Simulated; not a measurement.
## SnO (model structure) sheet: optical absorption

Aim: how much light one layer of SnO (model structure) absorbs, and at which energies. The cell was made here by substitution or stacking, whether or not such a phase is known.

Main program and level: unnamed code; DFT, PBE, plane-wave PAW, default files, scalar-relativistic, independent-particle optical response without local fields.

### Step 1. The structure

The cell holds 4 atoms: 2 Sn and 2 O. Cell: a = 3.711 Å, b = 3.413 Å, c = 28.809 Å, α = 90.0°, β = 90.0°, γ = 90.0°. All S replaced by O in a single layer of SnS. Vacuum lies along c. The height across the vacuum is the one that the program set for its solve, not the one typed.

### Step 2. Relaxation

The structure was built or cut out here, so it is relaxed before any spectrum is computed.

This step: DFT, PBE, plane-wave PAW, default files, scalar-relativistic, relaxation.

Input file input.yaml:

```yaml
crystal:
  lattice:
    - [3.71054344, 0.0, 0.0]
    - [0.0, 3.41346025, 0.0]
    - [0.0, 0.0, 18.92544]
  atoms:
    - { symbol: Sn, position: [0.0, 0.0, 0.56617041] }
    - { symbol: Sn, position: [0.5, 0.5, 0.43382959] }
    - { symbol: O, position: [0.0991, 0.0, 0.4489282] }
    - { symbol: O, position: [0.5991, 0.5, 0.5510718] }
  periodic: [true, true, false]
kpoints:
  mp_grid: { grid: [7, 8, 1] }
scf:
  occupations: { method: fermi_dirac, width: 0.05 }
hamiltonian:
  xc: pbe
  pseudopotentials: { kind: paw }
output:
  forces: true
  stress: true
relax:
  f_tol: 0.02
  max_steps: 50
  cell: {}
```

Started as:

```sh
$ dft run input.yaml --threads 4 --pin off --max-ram 8192MiB --backend cpu --events-out ev --progress --plain --runs-dir out
```

Numbers of over 12 decimals in the logs are rounded to 6 here.

The log of the run:

```text
Warning: crystal.periodic: the lattice vector that does not repeat stood 0.000° off the slab's normal, 18.925 Å along it as the deck builds it. The run solves the slab on a vector along the normal, 28.809 Å long, with every atom where it was (on the deck's vector they left 16.42 Å outside them, and the widest stretch free of ions among them is 1.93 Å). A fractional position that the run reports is one of the run's ce [...]
crystal.periodic: the lattice vector that does not repeat stood 0.000° off the slab's normal, 18.925 Å along it as the deck builds it. The run solves the slab on a vector along the normal, 28.809 Å long, with every atom where it was (on the deck's vector they left 16.42 Å outside them, and the widest stretch free of ions among them is 1.93 Å). A fractional position that the run reports is one of the run's cell, which [...]
Engine: dft, aarch64-unknown-linux-gnu
Pseudopotentials: kind: paw
Pseudopotential: Sn, paw, valence charge 14, recommended cutoff 420 eV (normal), Sn.paw
Pseudopotential: O, paw, valence charge 6, recommended cutoff 420 eV (normal), O.paw
Functional definition: PBE
  parameter kappa = 0.804
  parameter beta = 0.066725
  exchange = pbe_x(kappa = kappa, mu = beta*pi^2/3)
  correlation = pbe_c(beta = beta)
Crystal: 4 atoms, lattice volume = 364.892 Å³
Basis set: ecut = 420 eV, 7147 PW (Γ), exchange–correlation on 50×48×400 points (8 copies of the dense FFT grid, shifted against one another)
Bands: 24, of which v1, the nominal top of the filled ones, is band 20 counted from 1 (19 counted from 0)
Symmetry: 4 space group operations
Space group: Pmn21 (ITA 31), of the structure as read, at distance tolerance 7.1e-5 Å
k-points: 20 of 56 (time reversal used)
Non-local potential: Sn, projectors of the file, l = 0: 2, l = 1: 2, l = 2: 2, l = 3: 2
Non-local potential: O, projectors of the file, l = 0: 2, l = 1: 2, l = 2: 1
PAW form: soft (Blöchl's): semilocal exchange-correlation on the pseudo side does not see the compensation charge
PAW one-centre angular grid: Sn, 590 points (default); XC on 64 Gauss nodes
PAW one-centre angular grid: O, 110 points (default); XC on 64 Gauss nodes
Initial density: superposition of atomic densities (neutral atoms: chi_scale 0, normalization atom), corrected by the library's trained network
Initial wavefunctions: pseudopotential atomic-orbital guess
Functional: x = pbe(κ = 0.804, μ = 0.219515), c = pbe(β = 0.066725)
SCF iter   1: F=—  HF=-13182.552418 eV  |F-HF|=—  |Δ(HF+E_count)|=         —  Δρ=1.24e-3  dr2=9.26e-3  ethr=1.77e-3  ⟨swp⟩=10.7  Hψ=3186  notcnv=0
preconditioner: auto → Resta (q_TF=auto, 1.887 Å⁻¹)  ε∞=1.5  [insulator: Δε(μ)=1.639 eV  Ē_g=17.378 eV  σ=0.050 eV  W_gap=1.00  n_scr=36 (ndim 8)  ℏωp=12.3 eV  f_vac=0.769  D(μ)=0.00/eV (n_scr^D=0)  ε∞_Penn≈1.5  vacuum switching on, ρ_ref=2.2e-2 e/Å³]
SCF iter   2: F=—  HF=-13182.551878 eV  |F-HF|=—  |Δ(HF+E_count)|=   5.39e-4  Δρ=1.11e-3  dr2=5.41e-3  ethr=2.31e-5  ⟨swp⟩=3.0  Hψ=1272  notcnv=0
SCF iter   3: F=—  HF=-13182.550951 eV  |F-HF|=—  |Δ(HF+E_count)|=   9.27e-4  Δρ=3.46e-4  dr2=3.21e-4  ethr=1.35e-5  ⟨swp⟩=3.8  Hψ=1004  notcnv=0
SCF iter   4: F=—  HF=-13182.551090 eV  |F-HF|=—  |Δ(HF+E_count)|=   1.39e-4  Δρ=1.21e-4  dr2=4.33e-5  ethr=8.03e-7  ⟨swp⟩=2.5  Hψ=922  notcnv=0
SCF iter   5: F=—  HF=-13182.551022 eV  |F-HF|=—  |Δ(HF+E_count)|=   6.82e-5  Δρ=4.03e-5  dr2=4.05e-6  ethr=1.08e-7  ⟨swp⟩=3.4  Hψ=1120  notcnv=0
SCF iter   6: F=—  HF=-13182.551035 eV  |F-HF|=—  |Δ(HF+E_count)|=   1.32e-5  Δρ=1.17e-5  dr2=4.79e-7  ethr=1.01e-8  ⟨swp⟩=3.5  Hψ=1020  notcnv=0
SCF iter   7: F=-13182.551035 eV  HF=-13182.551035 eV  |F-HF|=2.62e-8  |Δ(HF+E_count)|=   4.73e-8  Δρ=2.39e-6  dr2=1.69e-8  ethr=2.50e-10  ⟨swp⟩=7.2  Hψ=2314  notcnv=0
SCF 1 converged in 7 iterations: F = -13182.551035 eV  dr2 = 1.69e-8
  greatest PAW one-centre occupation: 0.993 electrons in one spin orbital (limit 2), on the Sn atom at site 1 (counted from 0), in its partial waves of l = 2
relax step   1: F+E_penalty+E_count = -13182.55103526 eV  Δ(F+E_penalty+E_count) = +0.000e0 eV  max|allowed force component| = 1.247e0 eV/Å  Δτ_max = 0.0000 Å  P = +0.749 N/m  Ω = 364.892 Å³  fix = [c, alpha, beta]  reactions: c +0.000 N/m  (7 SCF iters, dr2 threshold 1.00e-7 eV, accepted)
Crystal: 4 atoms, lattice volume = 366.941 Å³
Basis set: ecut = 420 eV, 7199 PW (Γ), exchange–correlation on 50×48×400 points (8 copies of the dense FFT grid, shifted against one another)
Initial density: handed on by an earlier stage of this run
Initial wavefunctions: those handed on with the density
iter 1 solved again at ethr=1.34e-3 eV; its pass at ethr=3.10e-3 eV (dr2=5.34e-1 eV) is discarded
SCF iter   1: F=—  HF=-13183.012734 eV  |F-HF|=—  |Δ(HF+E_count)|=         —  Δρ=9.78e-3  dr2=5.38e-1  ethr=1.34e-3  ⟨swp⟩=1.4  Hψ=3892  notcnv=0
preconditioner: auto → Resta (q_TF=auto, 1.886 Å⁻¹)  ε∞=1.5  [insulator: Δε(μ)=2.442 eV  Ē_g=17.195 eV  σ=0.050 eV  W_gap=1.00  n_scr=40 (ndim 8)  ℏωp=12.3 eV  f_vac=0.758  D(μ)=0.00/eV (n_scr^D=0)  ε∞_Penn≈1.5  vacuum switching on, ρ_ref=2.1e-2 e/Å³]
SCF iter   2: F=—  HF=-13182.911002 eV  |F-HF|=—  |Δ(HF+E_count)|=   1.02e-1  Δρ=8.46e-3  dr2=2.82e-1  ethr=1.34e-3  ⟨swp⟩=4.3  Hψ=1005  notcnv=0
SCF iter   3: F=—  HF=-13182.867032 eV  |F-HF|=—  |Δ(HF+E_count)|=   4.40e-2  Δρ=3.82e-3  dr2=5.11e-2  ethr=7.06e-4  ⟨swp⟩=3.2  Hψ=945  notcnv=0
SCF iter   4: F=—  HF=-13182.857132 eV  |F-HF|=—  |Δ(HF+E_count)|=   9.90e-3  Δρ=1.19e-3  dr2=5.64e-3  ethr=1.28e-4  ⟨swp⟩=2.9  Hψ=814  notcnv=0
SCF iter   5: F=—  HF=-13182.856022 eV  |F-HF|=—  |Δ(HF+E_count)|=   1.11e-3  Δρ=3.60e-4  dr2=2.89e-4  ethr=1.41e-5  ⟨swp⟩=2.6  Hψ=771  notcnv=0
SCF iter   6: F=—  HF=-13182.855910 eV  |F-HF|=—  |Δ(HF+E_count)|=   1.12e-4  Δρ=7.00e-5  dr2=1.52e-5  ethr=7.21e-7  ⟨swp⟩=2.5  Hψ=935  notcnv=0
SCF iter   7: F=—  HF=-13182.855908 eV  |F-HF|=—  |Δ(HF+E_count)|=   2.10e-6  Δρ=1.96e-5  dr2=8.10e-7  ethr=3.81e-8  ⟨swp⟩=2.9  Hψ=1004  notcnv=0
SCF iter   8: F=-13182.855908 eV  HF=-13182.855908 eV  |F-HF|=2.71e-8  |Δ(HF+E_count)|=   3.54e-7  Δρ=4.23e-6  dr2=4.89e-8  ethr=1.00e-9  ⟨swp⟩=7.0  Hψ=2242  notcnv=0
SCF 2 converged in 8 iterations: F = -13182.855908 eV  dr2 = 4.89e-8
relax step   2: F+E_penalty+E_count = -13182.85590811 eV  Δ(F+E_penalty+E_count) = -3.049e-1 eV  max|allowed force component| = 9.468e-1 eV/Å  Δτ_max = 0.1976 Å  P = -2.573 N/m  Ω = 366.941 Å³  energy of the carried Pulay correction = -1.072e-3 eV  fix = [c, alpha, beta]  reactions: c -0.000 N/m  (8 SCF iters, dr2 threshold 4.00e-7 eV, accepted)
Crystal: 4 atoms, lattice volume = 362.677 Å³
[...]
relax step  21: F+E_penalty+E_count = -13183.11429960 eV  Δ(F+E_penalty+E_count) = +3.708e-3 eV  max|allowed force component| = 7.266e-2 eV/Å  Δτ_max = 0.0855 Å  P = -0.039 N/m  Ω = 465.589 Å³  energy of the carried Pulay correction = -1.238e-2 eV  fix = [c, alpha, beta]  reactions: c -0.000 N/m  (8 SCF iters, dr2 threshold 8.01e-8 eV, accepted)
relax step  22: F+E_penalty+E_count = -13183.11445918 eV  Δ(F+E_penalty+E_count) = -1.596e-4 eV  max|allowed force component| = 1.452e-2 eV/Å  Δτ_max = 0.0413 Å  P = +0.025 N/m  Ω = 468.196 Å³  energy of the carried Pulay correction = -1.406e-2 eV  fix = [c, alpha, beta]  reactions: c +0.000 N/m  (6 SCF iters, dr2 threshold 3.30e-7 eV, accepted)
relax step  23: F+E_penalty+E_count = -13183.10908528 eV  Δ(F+E_penalty+E_count) = +5.374e-3 eV  max|allowed force component| = 5.503e-2 eV/Å  Δτ_max = 0.0688 Å  P = -0.143 N/m  Ω = 476.528 Å³  energy of the carried Pulay correction = -1.988e-2 eV  fix = [c, alpha, beta]  reactions: c -0.000 N/m  (10 SCF iters, accepted)
relax step  24: F+E_penalty+E_count = -13183.11120471 eV  Δ(F+E_penalty+E_count) = -2.119e-3 eV  max|allowed force component| = 8.843e-3 eV/Å  Δτ_max = 0.0094 Å  P = -0.031 N/m  Ω = 474.274 Å³  energy of the carried Pulay correction = -1.824e-2 eV  fix = [c, alpha, beta]  reactions: c -0.000 N/m  (5 SCF iters, dr2 threshold 1.89e-7 eV, accepted)
relax step  25: F+E_penalty+E_count = -13183.11015751 eV  Δ(F+E_penalty+E_count) = +1.047e-3 eV  max|allowed force component| = 1.055e-2 eV/Å  Δτ_max = 0.0241 Å  P = -0.003 N/m  Ω = 475.979 Å³  energy of the carried Pulay correction = -1.948e-2 eV  fix = [c, alpha, beta]  reactions: c -0.000 N/m  (9 SCF iters, accepted)
relax step  26: F+E_penalty+E_count = -13183.10654100 eV  Δ(F+E_penalty+E_count) = +3.617e-3 eV  max|allowed force component| = 8.742e-2 eV/Å  Δτ_max = 0.0905 Å  P = -0.163 N/m  Ω = 480.886 Å³  energy of the carried Pulay correction = -2.321e-2 eV  fix = [c, alpha, beta]  reactions: c -0.000 N/m  (10 SCF iters, accepted)
relax step  27: F+E_penalty+E_count = -13183.10849995 eV  Δ(F+E_penalty+E_count) = -1.959e-3 eV  max|allowed force component| = 1.352e-2 eV/Å  Δτ_max = 0.0265 Å  P = -0.016 N/m  Ω = 478.804 Å³  energy of the carried Pulay correction = -2.159e-2 eV  fix = [c, alpha, beta]  reactions: c -0.000 N/m  (6 SCF iters, dr2 threshold 4.00e-7 eV, accepted)
relax step  28: F+E_penalty+E_count = -13183.14008824 eV  Δ(F+E_penalty+E_count) = -3.159e-2 eV  max|allowed force component| = 1.159e-2 eV/Å  Δτ_max = 0.0000 Å  P = +0.125 N/m  Ω = 478.804 Å³  fix = [c, alpha, beta]  reactions: c +0.000 N/m  stress off target by 3.09e-1 N/m on what of the cell is left free  SCF on the basis re-selected at this cell (its energy is not comparable with the rows above)  (8 SCF iters)
relax step  29: F+E_penalty+E_count = -13183.13588275 eV  Δ(F+E_penalty+E_count) = +4.205e-3 eV  max|allowed force component| = 1.166e-1 eV/Å  Δτ_max = 0.1518 Å  P = -0.471 N/m  Ω = 491.390 Å³  energy of the carried Pulay correction = -5.145e-3 eV  fix = [c, alpha, beta]  reactions: c -0.000 N/m  (8 SCF iters, dr2 threshold 1.53e-7 eV, accepted)
relax step  30: F+E_penalty+E_count = -13183.14163782 eV  Δ(F+E_penalty+E_count) = -5.755e-3 eV  max|allowed force component| = 2.272e-3 eV/Å  Δτ_max = 0.0042 Å  P = -0.033 N/m  Ω = 486.474 Å³  energy of the carried Pulay correction = -3.160e-3 eV  fix = [c, alpha, beta]  reactions: c -0.000 N/m  (5 SCF iters, dr2 threshold 4.00e-7 eV, accepted)
iter 1 solved again at ethr=2.72e-7 eV; its pass at ethr=3.10e-3 eV (dr2=1.09e-4 eV) is discarded
SCF iter   1: F=—  HF=-13183.144768 eV  |F-HF|=—  |Δ(HF+E_count)|=         —  Δρ=6.57e-5  dr2=2.50e-6  ethr=2.72e-7  ⟨swp⟩=5.2  Hψ=4893  notcnv=0
preconditioner: auto → Resta (q_TF=auto, 1.799 Å⁻¹)  ε∞=1.4  [insulator: Δε(μ)=2.730 eV  Ē_g=17.335 eV  σ=0.050 eV  W_gap=1.00  n_scr=38 (ndim 8)  ℏωp=10.6 eV  f_vac=0.786  D(μ)=0.00/eV (n_scr^D=0)  ε∞_Penn≈1.4  vacuum switching on, ρ_ref=2.2e-2 e/Å³]
SCF iter   2: F=—  HF=-13183.145114 eV  |F-HF|=—  |Δ(HF+E_count)|=   3.46e-4  Δρ=3.32e-5  dr2=1.27e-6  ethr=6.26e-9  ⟨swp⟩=3.1  Hψ=904  notcnv=0
SCF iter   3: F=—  HF=-13183.145282 eV  |F-HF|=—  |Δ(HF+E_count)|=   1.68e-4  Δρ=1.85e-5  dr2=6.92e-7  ethr=3.18e-9  ⟨swp⟩=2.2  Hψ=688  notcnv=0
SCF iter   4: F=—  HF=-13183.145354 eV  |F-HF|=—  |Δ(HF+E_count)|=   7.14e-5  Δρ=1.73e-6  dr2=5.29e-9  ethr=1.73e-9  ⟨swp⟩=2.3  Hψ=691  notcnv=0
SCF iter   5: F=—  HF=-13183.145355 eV  |F-HF|=—  |Δ(HF+E_count)|=   9.66e-7  Δρ=4.76e-7  dr2=4.91e-10  ethr=1.32e-11  ⟨swp⟩=3.0  Hψ=993  notcnv=0
SCF iter   6: F=—  HF=-13183.145355 eV  |F-HF|=—  |Δ(HF+E_count)|=   3.96e-8  Δρ=9.18e-8  dr2=2.65e-11  ethr=1.23e-12  ⟨swp⟩=2.2  Hψ=907  notcnv=0
SCF iter   7: F=-13183.145355 eV  HF=-13183.145355 eV  |F-HF|=9.61e-9  |Δ(HF+E_count)|=   1.29e-8  Δρ=2.49e-8  dr2=1.86e-12  ethr=1.00e-12  ⟨swp⟩=9.2  Hψ=3029  notcnv=0
SCF 31 converged in 7 iterations: F = -13183.145355 eV  dr2 = 1.86e-12
relax step  31: F+E_penalty+E_count = -13183.14535457 eV  Δ(F+E_penalty+E_count) = -3.717e-3 eV  max|allowed force component| = 1.731e-3 eV/Å  Δτ_max = 0.0000 Å  P = +0.006 N/m  Ω = 486.474 Å³  fix = [c, alpha, beta]  reactions: c +0.000 N/m  stress off target by 3.41e-2 N/m on what of the cell is left free  SCF on the basis re-selected at this cell (its energy is not comparable with the rows above)  (7 SCF iters)
basis re-selected at this cell: Δ(F+E_penalty+E_count) = -3.717e-3 eV, ΔP = +0.039 N/m vs the last step (what re-selecting the basis moved, of the pressure what is left beyond the Pulay correction that the steps carried, after the strain that the cell walked since its last selection, with what the two solves' SCF thresholds leave and, on support functions, any second-order correction that the steps lacked; it is no m [...]
SCF converged after 7 iterations
Free energy (F): -13183.145355 eV
Harris-Foulkes:  -13183.145355 eV  (|F-HF|=9.61e-9)
Internal energy: -13183.145355 eV  (E = F + TS)
E sigma→0 (E₀):  -13183.145355 eV
Fermi energy:    -3.851032 eV
--- Per-component energies (eV) ---
  E_band       = -736.202350
  E_kinetic    = 720.531969
  E_local      = -54107.780056  (includes V_loc(G=0)·N_el)
  E_nonlocal   = 31.737146
  E_hartree    = 26888.869759
  E_xc         = -911.557335
  E_vxc        = -378.397519  (∫ρ·V_xc dr)
  E_paw        = -8587.707333  (= ΣΔE_a)
  E_vpaw       = -780.038141  (= ΣTr[D̂ρ^β])
  E_aug_tail   = 0.004803  (compensation charges beyond the density's cutoff)
  E_ewald      = 22782.755691
  E_smearing   = -0.000000  (= −TS)
  E_closure    = -0.000000  (closes the sum)
  Σ components = -13183.145355   (vs F -13183.145355, Δ=0.00e0)
--- Forces (eV/Å), atoms counted from 1 ---
  atom   1  Sn     0.00173111     0.00000000    -0.00096933
  atom   2  Sn     0.00173111     0.00000000     0.00096933
  atom   3  O     -0.00173108     0.00000000     0.00063337
  atom   4  O     -0.00173108     0.00000000    -0.00063337
  max |Σ_I F_I| component: 6.30e-8 eV/Å
--- 2D stress c σ (N/m, compression-positive) ---
        0.034126       0.000000       0.000000
        0.000000      -0.022557       0.000000
        0.000000       0.000000       0.000000
  P = ½ c Tr σ = 0.0058 N/m
--- Relaxed structure (26 steps of the walk, 26 accepted, 5 SCFs on fresh bases) ---
  F+E_penalty+E_count = -13183.14535457 eV   max|allowed force component| = 1.731e-3 eV/Å   (the final SCF, on the basis selected at the relaxed cell)
  cell:  # Å, volume = 486.4737 Å³
    - [5.015185, 2.8045182240621667e-18, 0]
    - [2.5799755839098327e-18, 3.366984, 0]
    - [0, 0, 28.809216]
  atoms:
    - { symbol: Sn, position: [-0.122676, 0, 0.369008] }
    - { symbol: Sn, position: [0.377324, 0.500000, 0.287915] }
    - { symbol: O, position: [0.221776, 0, 0.326278] }
    - { symbol: O, position: [0.721776, 0.500000, 0.330645] }
```

It took 2.2 min on 4 threads of Arm Neoverse V1, shared host; peak memory 0.75 GiB.

With the open boundary the program solves in a cell lengthened to 28.8 Å along the normal; volumes below are of that cell.

Step by step (22 of 31):

```csv
step,energy less that of the first step (eV),largest force component (eV/Å),volume (Å³)
1,0.0000,1.2474,364.89
2,-0.3049,0.9468,366.94
4,-0.4516,0.2026,361.86
5,-0.4846,0.0871,374.28
7,-0.4979,0.0562,389.51
8,-0.4980,0.0092,390.43
10,-0.5277,0.0046,398.95
11,-0.5245,0.0626,414.24
12,-0.5243,0.0052,415.72
14,-0.5491,0.0083,423.25
15,-0.5449,0.0452,438.93
17,-0.5433,0.0363,441.98
18,-0.5429,0.0085,442.60
20,-0.5670,0.0054,449.38
21,-0.5633,0.0727,465.59
22,-0.5634,0.0145,468.20
24,-0.5602,0.0088,474.27
25,-0.5591,0.0105,475.98
27,-0.5575,0.0135,478.80
28*,-0.5891,0.0116,478.80
30,-0.5906,0.0023,486.47
31*,-0.5943,0.0017,486.47
```

Relaxation steps marked * repeat the geometry before them on a plane-wave basis chosen anew for their cell, so energy and pressure can jump there. Other such steps can lie between the rows shown.

The run keeps the 4 symmetry operations that it works with, so distortions that break them were not tested.

```csv
cell as run,before,after,change
a (Å),3.711,5.015,+35.2 %
b (Å),3.413,3.367,-1.4 %
```

The atoms that moved most (Å, along periodic axes as changes of fractional coordinates times the final cell, across vacuum about the mean position):

```csv
atom,dx,dy,dz,length
O3,0.615,0.000,0.904,1.093
O4,0.615,0.000,-0.904,1.093
Sn2,-0.615,0.000,0.084,0.621
Sn1,-0.615,0.000,-0.084,0.621
```

Final coordinates:

```xyz
4
Lattice="5.0152 0.0000 0.0000 0.0000 3.3670 0.0000 0.0000 0.0000 28.8092" Properties=species:S:1:pos:R:3
Sn   -0.6152    0.0000   10.6308
Sn    1.8924    1.6835    8.2946
O     1.1122    0.0000    9.3998
O     3.6198    1.6835    9.5256
```

The relaxation ends with a largest force component of 0.0017 eV/Å.

(Continued in part 2 of 2.)

[Logs are printed without paths, hosts, clocks, repeated set-up lines and the standing remarks that a program may print on its own settings, such as how far it seeks lower states.]

[Hosts, paths, dates, database ids (printed as entryN), source tags and the programs' standing remarks are cut or masked in the printed files.]
